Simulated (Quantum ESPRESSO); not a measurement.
# MgO (Periclase): what a setting does to the phonons, part 3 of 4

Aim: how the phonons of MgO (Periclase) move with one setting, and at what cost.

Quantum ESPRESSO 7.5; DFT LDA, scalar-relativistic, plane waves, PseudoDojo norm-conserving pseudopotentials.

So far. Step 6 (Zone-centre analysis): The rule moves no optical mode by more than 0.1 cm⁻¹. Step 7 (Modes along a direction of q (1 0 0)): The field moves one mode, from 409 to 717 cm⁻¹; the others stay. The relaxed cell has a = 4.160 Å (conventional setting).

The database entry behind the starting cell differs from later determinations by our own check (about 0.1 % long), so it need not match the best structure at ambient conditions.

## Step 11: Zone-centre response, k mesh 6×6×6

It starts from a fresh copy of the ground state of step 10.

File ph.in:

```
phonons
&INPUTPH
  prefix = 'x'
  outdir = './tmp'
  fildyn = 's.dyn'
  tr2_ph = 1.0d-18
  epsil  = .true.
/
0.000000000000 0.000000000000 0.000000000000
```

On the command line:

```bash
$ OMP_NUM_THREADS=1 mpirun -n 4 ph.x -nk 4 -in ph.in > ph.out
```

Log:

```text
[banners, grids, parts of the stress and lines that vanish by symmetry left out]
[banner, memory and clock lines left out]
Program PHONON v.7.5

[...]
Exchange-correlation= PW
                           (   1   4   0   0   0   0   0)
[...]
kinetic-energy cut-off    =      92.0000  Ry
     charge density cut-off    =     368.0000  Ry
     convergence threshold     =      1.0E-18
[...]
Exchange-correlation= PW
                           (   1   4   0   0   0   0   0)
[...]
q = (   0.0000000   0.0000000   0.0000000 )
     49 Sym.Ops. (with q -> -q+G )
     G cutoff =  576.1533  (  14361 G-vectors)     FFT grid: ( 36, 36, 36)
     number of k points=    16
[...]
Mode symmetry, O_h (m-3m)  point group:
[...]
Dielectric constant
[...]
End of electric fields calculation
          Dielectric constant in cartesian axis
          (       3.184608372       0.000000000       0.000000000 )
[...]
Ey  (       -0.00000        1.97170        0.00000 )
      Ez  (       -0.00000        0.00000        1.97170 )
           atom    2  O     Mean Z*:       -1.97644
      Ex  (       -1.97644        0.00000        0.00000 )
      Ey  (        0.00000       -1.97644       -0.00000 )
      Ez  (        0.00000       -0.00000       -1.97644 )
          Effective charges Sum: Mean:       -0.00474
[...]
Effective charges (d Force / dE) in cartesian axis with asr applied:
           atom    1  Mg    Mean Z*:        1.97407
[...]
atom    2  O     Mean Z*:       -1.97407
[...]
q = (    0.000000000   0.000000000   0.000000000 )
[...]
freq (    1) =       0.101591 [THz] =       3.388724 [cm-1]
     freq (    2) =       0.101591 [THz] =       3.388724 [cm-1]
     freq (    3) =       0.101591 [THz] =       3.388724 [cm-1]
     freq (    4) =      12.262742 [THz] =     409.041029 [cm-1]
     freq (    5) =      12.262742 [THz] =     409.041029 [cm-1]
     freq (    6) =      12.262742 [THz] =     409.041029 [cm-1]
[...]
Mode symmetry, O_h (m-3m)  point group:
     freq (   1-   3) =          3.4  [cm-1]   --> T_1u G_15  G_4- I
     freq (   4-   6) =        409.0  [cm-1]   --> T_1u G_15  G_4- I
```

It took 24 s on 4 MPI ranks of Arm Neoverse V2, shared host; 96 s of CPU time.

## Step 12: Linear response at Γ, k mesh 8×8×8

It starts from a fresh copy of the ground state of step 4.

ph.in is that of step 11.

Log:

```text
[banners, grids, parts of the stress and lines that vanish by symmetry left out]
[banner, memory and clock lines left out]
Program PHONON v.7.5

[...]
Exchange-correlation= PW
                           (   1   4   0   0   0   0   0)
[...]
kinetic-energy cut-off    =      92.0000  Ry
     charge density cut-off    =     368.0000  Ry
     convergence threshold     =      1.0E-18
[...]
Exchange-correlation= PW
                           (   1   4   0   0   0   0   0)
[...]
q = (   0.0000000   0.0000000   0.0000000 )
     49 Sym.Ops. (with q -> -q+G )
     G cutoff =  576.1533  (  14361 G-vectors)     FFT grid: ( 36, 36, 36)
     number of k points=    29
[...]
Mode symmetry, O_h (m-3m)  point group:
[...]
Dielectric constant
[...]
End of electric fields calculation
          Dielectric constant in cartesian axis
          (       3.171216803       0.000000000       0.000000000 )
[...]
Ey  (        0.00000        1.97193       -0.00000 )
      Ez  (        0.00000       -0.00000        1.97193 )
           atom    2  O     Mean Z*:       -1.97153
      Ex  (       -1.97153       -0.00000       -0.00000 )
      Ey  (       -0.00000       -1.97153        0.00000 )
      Ez  (        0.00000        0.00000       -1.97153 )
          Effective charges Sum: Mean:        0.00040
[...]
Effective charges (d Force / dE) in cartesian axis with asr applied:
           atom    1  Mg    Mean Z*:        1.97173
[...]
atom    2  O     Mean Z*:       -1.97173
[...]
q = (    0.000000000   0.000000000   0.000000000 )
[...]
freq (    1) =       0.093691 [THz] =       3.125199 [cm-1]
     freq (    2) =       0.093691 [THz] =       3.125199 [cm-1]
     freq (    3) =       0.093691 [THz] =       3.125199 [cm-1]
     freq (    4) =      12.263885 [THz] =     409.079157 [cm-1]
     freq (    5) =      12.263885 [THz] =     409.079157 [cm-1]
     freq (    6) =      12.263885 [THz] =     409.079157 [cm-1]
[...]
Mode symmetry, O_h (m-3m)  point group:
     freq (   1-   3) =          3.1  [cm-1]   --> T_1u G_15  G_4- I
     freq (   4-   6) =        409.1  [cm-1]   --> T_1u G_15  G_4- I
```

It took 44 s on 4 MPI ranks.

The highest optical mode without the LO-TO term lies at 409.1 cm⁻¹, +0.0 from the run before.

## Step 13: Ground state, k mesh 10×10×10

File scf.in:

```
&CONTROL
  calculation = 'scf'
  prefix      = 'x'
  outdir      = './tmp'
  pseudo_dir  = './pseudo'
  tprnfor     = .true.
  tstress     = .true.
/
&SYSTEM
  ibrav       = 2
  celldm(1)   = 7.86185396
  nat         = 2
  ntyp        = 2
  ecutwfc     = 92.0
  occupations = 'fixed'
  nbnd        = 10
/
&ELECTRONS
  conv_thr         = 1.0d-12
  mixing_beta      = 0.7
  electron_maxstep = 100
/
ATOMIC_SPECIES
 Mg     24.3050  Mg.upf
 O      15.9990  O.upf
ATOMIC_POSITIONS crystal
 Mg     0.000000000   0.000000000   0.000000000
 O      0.500000000   0.500000000   0.500000000
K_POINTS automatic
 10 10 10 0 0 0
```

On the command line:

```bash
$ OMP_NUM_THREADS=1 mpirun -n 4 pw.x -nk 4 -in scf.in > scf.out
```

Log:

```text
[banners, grids, parts of the stress and lines that vanish by symmetry left out]
[banner, memory and clock lines left out]
Program PWSCF v.7.5

[...]
kinetic-energy cutoff     =      92.0000  Ry
     charge density cutoff     =     368.0000  Ry
     scf convergence threshold =      1.0E-12
[...]
Exchange-correlation= SLA  PW   NOGX NOGC
                           (   1   4   0   0   0   0   0)
[...]
48 Sym. Ops., with inversion, found
[...]
number of k points=    47
[...]
End of self-consistent calculation
[...]
highest occupied, lowest unoccupied level (ev):     8.1559   13.2177
!    total energy              =    -151.83521965 Ry
[...]
convergence has been achieved in  13 iterations
[...]
atom    1 type  1   force =     0.00000000    0.00000000    0.00000000
     atom    2 type  2   force =     0.00000000    0.00000000    0.00000000
     Total force =     0.000000     Total SCF correction =     0.000000
[...]
total   stress  (Ry/bohr**3)                   (kbar)     P=       -0.08
[...]
XML data file, charge density, pseudopotentials, collected wavefunctions
```

Run time: 4.5 s. Hardware: 4 MPI ranks; 18 s of CPU time.

## Step 14: Zone-centre response, k mesh 10×10×10

It starts from a fresh copy of the ground state of step 13.

ph.in is that of step 12.

On the command line:

```bash
$ OMP_NUM_THREADS=1 mpirun -n 4 ph.x -nk 4 -in ph.in > ph.out
```

Log:

```text
[banners, grids, parts of the stress and lines that vanish by symmetry left out]
[banner, memory and clock lines left out]
Program PHONON v.7.5

[...]
Exchange-correlation= PW
                           (   1   4   0   0   0   0   0)
[...]
kinetic-energy cut-off    =      92.0000  Ry
     charge density cut-off    =     368.0000  Ry
     convergence threshold     =      1.0E-18
[...]
Exchange-correlation= PW
                           (   1   4   0   0   0   0   0)
[...]
q = (   0.0000000   0.0000000   0.0000000 )
     49 Sym.Ops. (with q -> -q+G )
     G cutoff =  576.1533  (  14361 G-vectors)     FFT grid: ( 36, 36, 36)
     number of k points=    47
[...]
Mode symmetry, O_h (m-3m)  point group:
[...]
Dielectric constant
[...]
End of electric fields calculation
          Dielectric constant in cartesian axis
          (       3.170860955      -0.000000000       0.000000000 )
[...]
Ey  (       -0.00000        1.97185        0.00000 )
      Ez  (       -0.00000        0.00000        1.97185 )
           atom    2  O     Mean Z*:       -1.97143
      Ex  (       -1.97143       -0.00000       -0.00000 )
      Ey  (        0.00000       -1.97143        0.00000 )
      Ez  (       -0.00000        0.00000       -1.97143 )
          Effective charges Sum: Mean:        0.00042
[...]
Effective charges (d Force / dE) in cartesian axis with asr applied:
           atom    1  Mg    Mean Z*:        1.97164
[...]
atom    2  O     Mean Z*:       -1.97164
[...]
q = (    0.000000000   0.000000000   0.000000000 )
[...]
freq (    1) =       0.096442 [THz] =       3.216964 [cm-1]
     freq (    2) =       0.096442 [THz] =       3.216964 [cm-1]
     freq (    3) =       0.096442 [THz] =       3.216964 [cm-1]
     freq (    4) =      12.263858 [THz] =     409.078279 [cm-1]
     freq (    5) =      12.263858 [THz] =     409.078279 [cm-1]
     freq (    6) =      12.263858 [THz] =     409.078279 [cm-1]
[...]
Mode symmetry, O_h (m-3m)  point group:
     freq (   1-   3) =          3.2  [cm-1]   --> T_1u G_15  G_4- I
     freq (   4-   6) =        409.1  [cm-1]   --> T_1u G_15  G_4- I
```

Run time: 66 s. Hardware: 4 MPI ranks; 4.4 min of CPU time.

The highest optical mode without the LO-TO term lies at 409.1 cm⁻¹, +0.0 from the run before.

## Step 15: Self-consistent run for the response, k mesh 12×12×12

Changes to scf.in since step 13:

```diff
@@ -29,2 +29,2 @@
 K_POINTS automatic
- 10 10 10 0 0 0
+ 12 12 12 0 0 0
```

On the command line:

```bash
$ OMP_NUM_THREADS=1 mpirun -n 4 pw.x -nk 4 -in scf.in > scf.out
```

Log:

```text
[banners, grids, parts of the stress and lines that vanish by symmetry left out]
[banner, memory and clock lines left out]
Program PWSCF v.7.5

[...]
kinetic-energy cutoff     =      92.0000  Ry
     charge density cutoff     =     368.0000  Ry
     scf convergence threshold =      1.0E-12
[...]
Exchange-correlation= SLA  PW   NOGX NOGC
                           (   1   4   0   0   0   0   0)
[...]
48 Sym. Ops., with inversion, found
[...]
number of k points=    72
[...]
End of self-consistent calculation
[...]
highest occupied, lowest unoccupied level (ev):     8.1559   13.2177
!    total energy              =    -151.83521977 Ry
[...]
convergence has been achieved in  12 iterations
[...]
atom    1 type  1   force =    -0.00000000   -0.00000000   -0.00000000
     atom    2 type  2   force =     0.00000000    0.00000000    0.00000000
     Total force =     0.000000     Total SCF correction =     0.000000
[...]
total   stress  (Ry/bohr**3)                   (kbar)     P=       -0.08
[...]
XML data file, charge density, pseudopotentials, collected wavefunctions
```

Run time: 6 s. Hardware: 4 MPI ranks; 24 s of CPU time.

## Step 16: Linear response at Γ, k mesh 12×12×12

It starts from a fresh copy of the ground state of step 15.

ph.in is that of step 14.

On the command line:

```bash
$ OMP_NUM_THREADS=1 mpirun -n 4 ph.x -nk 4 -in ph.in > ph.out
```

Log:

```text
[banners, grids, parts of the stress and lines that vanish by symmetry left out]
[banner, memory and clock lines left out]
Program PHONON v.7.5

[...]
Exchange-correlation= PW
                           (   1   4   0   0   0   0   0)
[...]
kinetic-energy cut-off    =      92.0000  Ry
     charge density cut-off    =     368.0000  Ry
     convergence threshold     =      1.0E-18
[...]
Exchange-correlation= PW
                           (   1   4   0   0   0   0   0)
[...]
q = (   0.0000000   0.0000000   0.0000000 )
     49 Sym.Ops. (with q -> -q+G )
     G cutoff =  576.1533  (  14361 G-vectors)     FFT grid: ( 36, 36, 36)
     number of k points=    72
[...]
Mode symmetry, O_h (m-3m)  point group:
[...]
Dielectric constant
[...]
End of electric fields calculation
          Dielectric constant in cartesian axis
          (       3.171328848      -0.000000000      -0.000000000 )
[...]
Ey  (       -0.00000        1.97179       -0.00000 )
      Ez  (        0.00000       -0.00000        1.97179 )
           atom    2  O     Mean Z*:       -1.97154
      Ex  (       -1.97154        0.00000        0.00000 )
      Ey  (        0.00000       -1.97154       -0.00000 )
      Ez  (        0.00000       -0.00000       -1.97154 )
          Effective charges Sum: Mean:        0.00026
[...]
Effective charges (d Force / dE) in cartesian axis with asr applied:
           atom    1  Mg    Mean Z*:        1.97166
[...]
atom    2  O     Mean Z*:       -1.97166
[...]
q = (    0.000000000   0.000000000   0.000000000 )
[...]
freq (    1) =       0.079531 [THz] =       2.652863 [cm-1]
     freq (    2) =       0.079531 [THz] =       2.652863 [cm-1]
     freq (    3) =       0.079531 [THz] =       2.652863 [cm-1]
     freq (    4) =      12.263911 [THz] =     409.080052 [cm-1]
     freq (    5) =      12.263911 [THz] =     409.080052 [cm-1]
     freq (    6) =      12.263911 [THz] =     409.080052 [cm-1]
[...]
Mode symmetry, O_h (m-3m)  point group:
     freq (   1-   3) =          2.7  [cm-1]   --> T_1u G_15  G_4- I
     freq (   4-   6) =        409.1  [cm-1]   --> T_1u G_15  G_4- I
```

Elapsed: 98 s, on 4 MPI ranks.

The highest optical mode without the LO-TO term lies at 409.1 cm⁻¹, +0.0 from the run before.

## Step 17: Self-consistent run for the response, k mesh 14×14×14

Changes to scf.in since step 15:

```diff
@@ -29,2 +29,2 @@
 K_POINTS automatic
- 12 12 12 0 0 0
+ 14 14 14 0 0 0
```

On the command line:

```bash
$ OMP_NUM_THREADS=1 mpirun -n 4 pw.x -nk 4 -in scf.in > scf.out
```

Log:

```text
[banners, grids, parts of the stress and lines that vanish by symmetry left out]
[banner, memory and clock lines left out]
Program PWSCF v.7.5

[...]
kinetic-energy cutoff     =      92.0000  Ry
     charge density cutoff     =     368.0000  Ry
     scf convergence threshold =      1.0E-12
[...]
Exchange-correlation= SLA  PW   NOGX NOGC
                           (   1   4   0   0   0   0   0)
[...]
48 Sym. Ops., with inversion, found
[...]
number of k points=   104
[...]
End of self-consistent calculation
[...]
highest occupied, lowest unoccupied level (ev):     8.1559   13.2177
!    total energy              =    -151.83521976 Ry
[...]
convergence has been achieved in  14 iterations
[...]
atom    1 type  1   force =     0.00000000    0.00000000    0.00000000
     atom    2 type  2   force =     0.00000000    0.00000000   -0.00000000
     Total force =     0.000000     Total SCF correction =     0.000000
[...]
total   stress  (Ry/bohr**3)                   (kbar)     P=       -0.08
[...]
XML data file, charge density, pseudopotentials, collected wavefunctions
```

Run time: 9.5 s. Hardware: 4 MPI ranks.

## Step 18: Zone-centre response, k mesh 14×14×14

It starts from a fresh copy of the ground state of step 17.

ph.in is that of step 16.

On the command line:

```bash
$ OMP_NUM_THREADS=1 mpirun -n 4 ph.x -nk 4 -in ph.in > ph.out
```

Log:

```text
[banners, grids, parts of the stress and lines that vanish by symmetry left out]
[banner, memory and clock lines left out]
Program PHONON v.7.5

[...]
Exchange-correlation= PW
                           (   1   4   0   0   0   0   0)
[...]
kinetic-energy cut-off    =      92.0000  Ry
     charge density cut-off    =     368.0000  Ry
     convergence threshold     =      1.0E-18
[...]
Exchange-correlation= PW
                           (   1   4   0   0   0   0   0)
[...]
q = (   0.0000000   0.0000000   0.0000000 )
     49 Sym.Ops. (with q -> -q+G )
     G cutoff =  576.1533  (  14361 G-vectors)     FFT grid: ( 36, 36, 36)
     number of k points=   104
[...]
Mode symmetry, O_h (m-3m)  point group:
[...]
Dielectric constant
[...]
End of electric fields calculation
          Dielectric constant in cartesian axis
          (       3.171656938      -0.000000000       0.000000000 )
[...]
Ey  (        0.00000        1.97176       -0.00000 )
      Ez  (        0.00000       -0.00000        1.97176 )
           atom    2  O     Mean Z*:       -1.97161
      Ex  (       -1.97161        0.00000        0.00000 )
      Ey  (        0.00000       -1.97161       -0.00000 )
      Ez  (        0.00000       -0.00000       -1.97161 )
          Effective charges Sum: Mean:        0.00016
[...]
Effective charges (d Force / dE) in cartesian axis with asr applied:
           atom    1  Mg    Mean Z*:        1.97169
[...]
atom    2  O     Mean Z*:       -1.97169
[...]
q = (    0.000000000   0.000000000   0.000000000 )
[...]
freq (    1) =       0.102129 [THz] =       3.406664 [cm-1]
     freq (    2) =       0.102129 [THz] =       3.406664 [cm-1]
     freq (    3) =       0.102129 [THz] =       3.406664 [cm-1]
     freq (    4) =      12.263976 [THz] =     409.082220 [cm-1]
     freq (    5) =      12.263976 [THz] =     409.082220 [cm-1]
     freq (    6) =      12.263976 [THz] =     409.082220 [cm-1]
[...]
Mode symmetry, O_h (m-3m)  point group:
     freq (   1-   3) =          3.4  [cm-1]   --> T_1u G_15  G_4- I
     freq (   4-   6) =        409.1  [cm-1]   --> T_1u G_15  G_4- I
```

The job ended after 2.3 min (4 MPI ranks; 9.3 min of CPU time).

The highest optical mode without the LO-TO term lies at 409.1 cm⁻¹, +0.0 from the run before.

[end of part 3 of 4]

[Host names and launcher messages were left out of these logs when they were recorded.]

[Logs are printed without paths, hosts, clocks, repeated set-up lines and the standing remarks that a program may print on its own settings, such as how far it seeks lower states.]

[Hosts, paths, dates, database ids (printed as entryN), source tags and the programs' standing remarks are cut or masked in the printed files.]
